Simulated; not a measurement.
# Bands, cutoff and cost in G0W0 for SrZrS3 (Pnma), part 2 of 2

Wanted: a G0W0 gap for SrZrS3 (Pnma) that is converged in bands and cutoff, or an estimate of the limit.

G0W0 on LDA, plane waves, PAW. Known limits of the many-body steps: not at the basis limit; no spin-orbit coupling; coarse k mesh.

So far. Step 4 (1349 empty bands, screening to 120 eV): Against the run with 2×4×2 mesh, 627 empty bands, screening to 72 eV, the gap moves by +0.11 eV.

## 5. Changing the frequency model: 2×4×2 mesh, 627 empty bands, screening to 72 eV, plasmon pole

A plasmon pole stands in for the full frequency dependence of the screening; this run shows what that costs in accuracy. Bands and cutoff differ from the step before, so it is read against an earlier run that matches them.

input.yaml reads:

```yaml
crystal:
  lattice:
    - [8.504, 0.0, 0.0]
    - [0.0, 3.82, 0.0]
    - [0.0, 0.0, 13.917]
  atoms:
    - { symbol: Sr, position: [0.0639569383, 0.25, 0.1809669861] }
    - { symbol: Sr, position: [0.9360430617, 0.75, 0.8190330139] }
    - { symbol: Sr, position: [0.5639569383, 0.25, 0.3190330139] }
    - { symbol: Sr, position: [0.4360430617, 0.75, 0.6809669861] }
    - { symbol: Zr, position: [0.6733195468, 0.75, 0.0554089213] }
    - { symbol: Zr, position: [0.1733195468, 0.75, 0.4445910787] }
    - { symbol: Zr, position: [0.8266804532, 0.25, 0.5554089213] }
    - { symbol: Zr, position: [0.3266804532, 0.25, 0.9445910787] }
    - { symbol: S, position: [0.6626736242, 0.75, 0.4842720432] }
    - { symbol: S, position: [0.2073510717, 0.25, 0.7845789962] }
    - { symbol: S, position: [0.4866046753, 0.25, 0.1053468256] }
    - { symbol: S, position: [0.9866046753, 0.25, 0.3946531744] }
    - { symbol: S, position: [0.3373263758, 0.25, 0.5157279568] }
    - { symbol: S, position: [0.0133953247, 0.75, 0.6053468256] }
    - { symbol: S, position: [0.1626736242, 0.75, 0.0157279568] }
    - { symbol: S, position: [0.7073510717, 0.25, 0.7154210038] }
    - { symbol: S, position: [0.2926489283, 0.75, 0.2845789962] }
    - { symbol: S, position: [0.7926489283, 0.75, 0.2154210038] }
    - { symbol: S, position: [0.8373263758, 0.25, 0.9842720432] }
    - { symbol: S, position: [0.5133953247, 0.75, 0.8946531744] }
kpoints:
  mp_grid: { grid: [2, 4, 2] }
hamiltonian:
  xc: lda
scf:
  occupations: { method: fixed }
gw:
  n_empty_bands: 627
  ecut_chi: 72
  qp_bands: [v2, c2]
  qp_kpoints: band_edges
  screening: { model: godby_needs }
```

Command:

```
$ dft run input.yaml --threads 32 --pin off --max-ram 129024MiB --backend cuda --events-out ev --progress --plain --runs-dir out --devices 1 --max-vram 157GiB  # rebuilt from the run's record
```

Numbers of over 12 decimals in the logs are rounded to 6 here.

Log:

```text
GPUs: using 1 of 1 available (devices: 1).
[...]
GPU FFT provider: cuFFT
GPU libraries: cuBLAS 13.8.1, cuFFT 12.4.0, cuSOLVER 12.3.2
[...]
Crystal: 20 atoms, lattice volume = 452.098 Å³
Basis set: ecut = 420 eV, 8843 PW (Γ)
Bands: 100, of which v1, the nominal top of the filled ones, is band 80 counted from 1 (79 counted from 0)
Symmetry: 8 space group operations
[...]
k-points: 12 of 16
[...]
1    82      8.4491    -9.0693    -4.0916   -13.9613  0.7894     9.2533     9.2496  root
[...]
8    79      7.2068   -17.8792     2.1679   -15.5653  0.7756     7.0607     7.0609  root
     8    80      7.2068   -17.8792     2.1679   -15.5653  0.7756     7.0607     7.0609  root
     8    81      9.3826   -10.0139    -4.4394   -15.3861  0.7836    10.3206    10.3155  root
     8    82      9.3826   -10.0139    -4.4394   -15.3861  0.7836    10.3206    10.3155  root
[key lines of the parts left out:]
SCF converged after 8 iterations
Free energy (F): -40559.086028 eV
Fermi energy:    7.930449 eV
```

It took 16 s on 1 × NVIDIA GB200 with 32 threads of Arm Neoverse V2, shared host; peak memory 3.7 GiB; 84 s of CPU time.

Numbers from this step:

| Quantity | Value |
| --- | --- |
| bands summed | 707 |
| plasmon-pole fit frequency | 22.09 eV |
| RPA ε∞ on this mesh (eigenvalues) | 7.171, 7.464, 10.57 |
| plane waves in the screening matrix | 641 |
| G0W0 gap on the mesh | 1.224 eV |
| k of the valence top | 0, 0, 0 |
| k of the conduction bottom | 0, 0, 0 |
| starting gap on the mesh | 0.3730 eV |
| least direct G0W0 gap on the computed points | 1.224 eV |

Against the run with 2×4×2 mesh, 627 empty bands, screening to 72 eV, the gap moves by +0.002 eV.

## 6. Changing the files: 2×4×2 mesh, 627 empty bands, screening to 72 eV, hard PAW files

Other atomic data (hard PAW) test the pseudisation: the cutoff goes from 420 to 510 eV, with the same valence electrons.

Edit input.yaml of step 5 so:

```diff
@@ -30,2 +30,3 @@
   xc: lda
+  pseudopotentials: { kind: paw, source: dft }
 scf:
@@ -37,2 +38,2 @@
   qp_kpoints: band_edges
-  screening: { model: godby_needs }
+  screening: { model: contour_deformation }
```

Log:

```text
GPUs: using 1 of 1 available (devices: 1).
[...]
GPU FFT provider: cuFFT
GPU libraries: cuBLAS 13.8.1, cuFFT 12.4.0, cuSOLVER 12.3.2
[...]
Crystal: 20 atoms, lattice volume = 452.098 Å³
Basis set: ecut = 510 eV, 11763 PW (Γ)
Bands: 100, of which v1, the nominal top of the filled ones, is band 80 counted from 1 (79 counted from 0)
Symmetry: 8 space group operations
[...]
k-points: 12 of 16
[...]
1    82      8.4633    -9.0710    -4.1227   -13.9645  0.7594     9.2475     9.2341  root
[...]
8    79      7.2196   -17.8802     2.1611   -15.5686  0.7406     7.0686     7.0691  root
     8    80      7.2196   -17.8802     2.1611   -15.5686  0.7406     7.0686     7.0691  root
     8    81      9.3972   -10.0177    -4.5004   -15.3916  0.7487    10.2906    10.2706  root
     8    82      9.3972   -10.0177    -4.5004   -15.3916  0.7487    10.2906    10.2706  root
[key lines of the parts left out:]
SCF converged after 10 iterations
Free energy (F): -40563.179062 eV
Fermi energy:    7.943315 eV
```

It took 23 s on 1 × NVIDIA GB200 with 32 threads; peak memory 4.3 GiB; 72 s of CPU time.

This step gave:

```
bands summed                                 : 707
RPA ε∞ on this mesh (eigenvalues)            : 7.167, 7.460, 10.56
plane waves in the screening matrix          : 641
G0W0 gap on the mesh                         : 1.220 eV
k of the valence top                         : 0, 0, 0
k of the conduction bottom                   : 0, 0, 0
starting gap on the mesh                     : 0.3742 eV
least direct G0W0 gap on the computed points : 1.220 eV
```

Against the run with 2×4×2 mesh, 627 empty bands, screening to 72 eV, the gap moves by −0.001 eV.

## 7. The runs together

Times are wall times on 1 × NVIDIA GB200 with 32 threads of Arm Neoverse V2, shared host, good to a factor of about two.

```
 mesh        files            frequency  bands summed  cutoff (eV)  start (eV)  G0W0 (eV)   time  host memory (GiB)
2×4×2  default PAW  contour deformation           301           36       0.373      1.178  8.2 s                2.1
2×4×2  default PAW  contour deformation           707           72       0.373      1.222   18 s                3.8
2×4×2  default PAW  contour deformation          1429          120       0.373      1.332   51 s                7.6
2×4×2  default PAW         plasmon pole           707           72       0.373      1.224   16 s                3.7
2×4×2     hard PAW  contour deformation           707           72       0.374      1.220   23 s                4.3
```

The parts of the quasiparticle energy at the two band edges (eV; QP = start + Σx + Σc − Vxc):

```
       run               edge  start      Σx     Σc     Vxc     Z    QP
 301 bands        valence top   7.93  -18.03   2.34  -16.02  0.76  8.26
 301 bands  conduction bottom   8.30   -8.65  -3.71  -13.50  0.77  9.44
 707 bands        valence top   7.93  -18.03   1.92  -16.02  0.74  7.85
 707 bands  conduction bottom   8.30   -8.65  -4.09  -13.50  0.76  9.07
1429 bands        valence top   7.93  -18.03   1.65  -16.02  0.74  7.57
1429 bands  conduction bottom   8.30   -8.65  -4.25  -13.50  0.76  8.90
```

## 8. Results

* 301 bands, 36 eV: 1.178 eV
* 707 bands, 72 eV: 1.222 eV
* 1429 bands, 120 eV: 1.332 eV
* estimated limit in bands and cutoff: 1.44 eV
* mesh and start: 2×4×2, LDA

What this shows: A line in one over the bands through the two highest rungs gives 1.44 eV, +0.11 eV from the top rung; the pair below gives 1.25 eV, so the estimate is still climbing. The rungs stand 0.26 eV (301 bands), 0.22 eV (707 bands) and 0.11 eV (1429 bands) from it. From 301 to 1429 bands the gap moves by +0.15 eV while the time grows 6.2-fold. Σc changes by −0.69 eV at the valence top and −0.54 eV at the conduction bottom, so the levels themselves move more than the gap between them. The plasmon-pole model gives +0.002 eV against contour deformation, 0 % of the correction. Hard PAW files move the gap by −0.001 eV at equal bands and cutoff, +0.001 eV of it in the start. The 2×4×2 mesh is coarse for this cell (its supercell is 15 Å along the shortest edge). The RPA ε∞ on it, from the LDA start, is 7.16, 7.45 and 10.56; such meshes misread the long-range screening, most where the gap is narrow. The many-body steps are scalar-relativistic: spin-orbit coupling is not in them.

[Paths, hosts, dates, memory and timing lines, banners, echoed tables and standing remarks are left out of the program output.]

[Logs are printed without paths, hosts, clocks, repeated set-up lines and the standing remarks that a program may print on its own settings, such as how far it seeks lower states.]

[Runs of the session that timed out or met a known fault of the program may be left out.]

[Cells called generated may have been cut or substituted from an entry of the Crystallography Open Database or the Materials Project.]

[Hosts, paths, dates, database ids (printed as entryN), source tags and the programs' standing remarks are cut or masked in the printed files.]
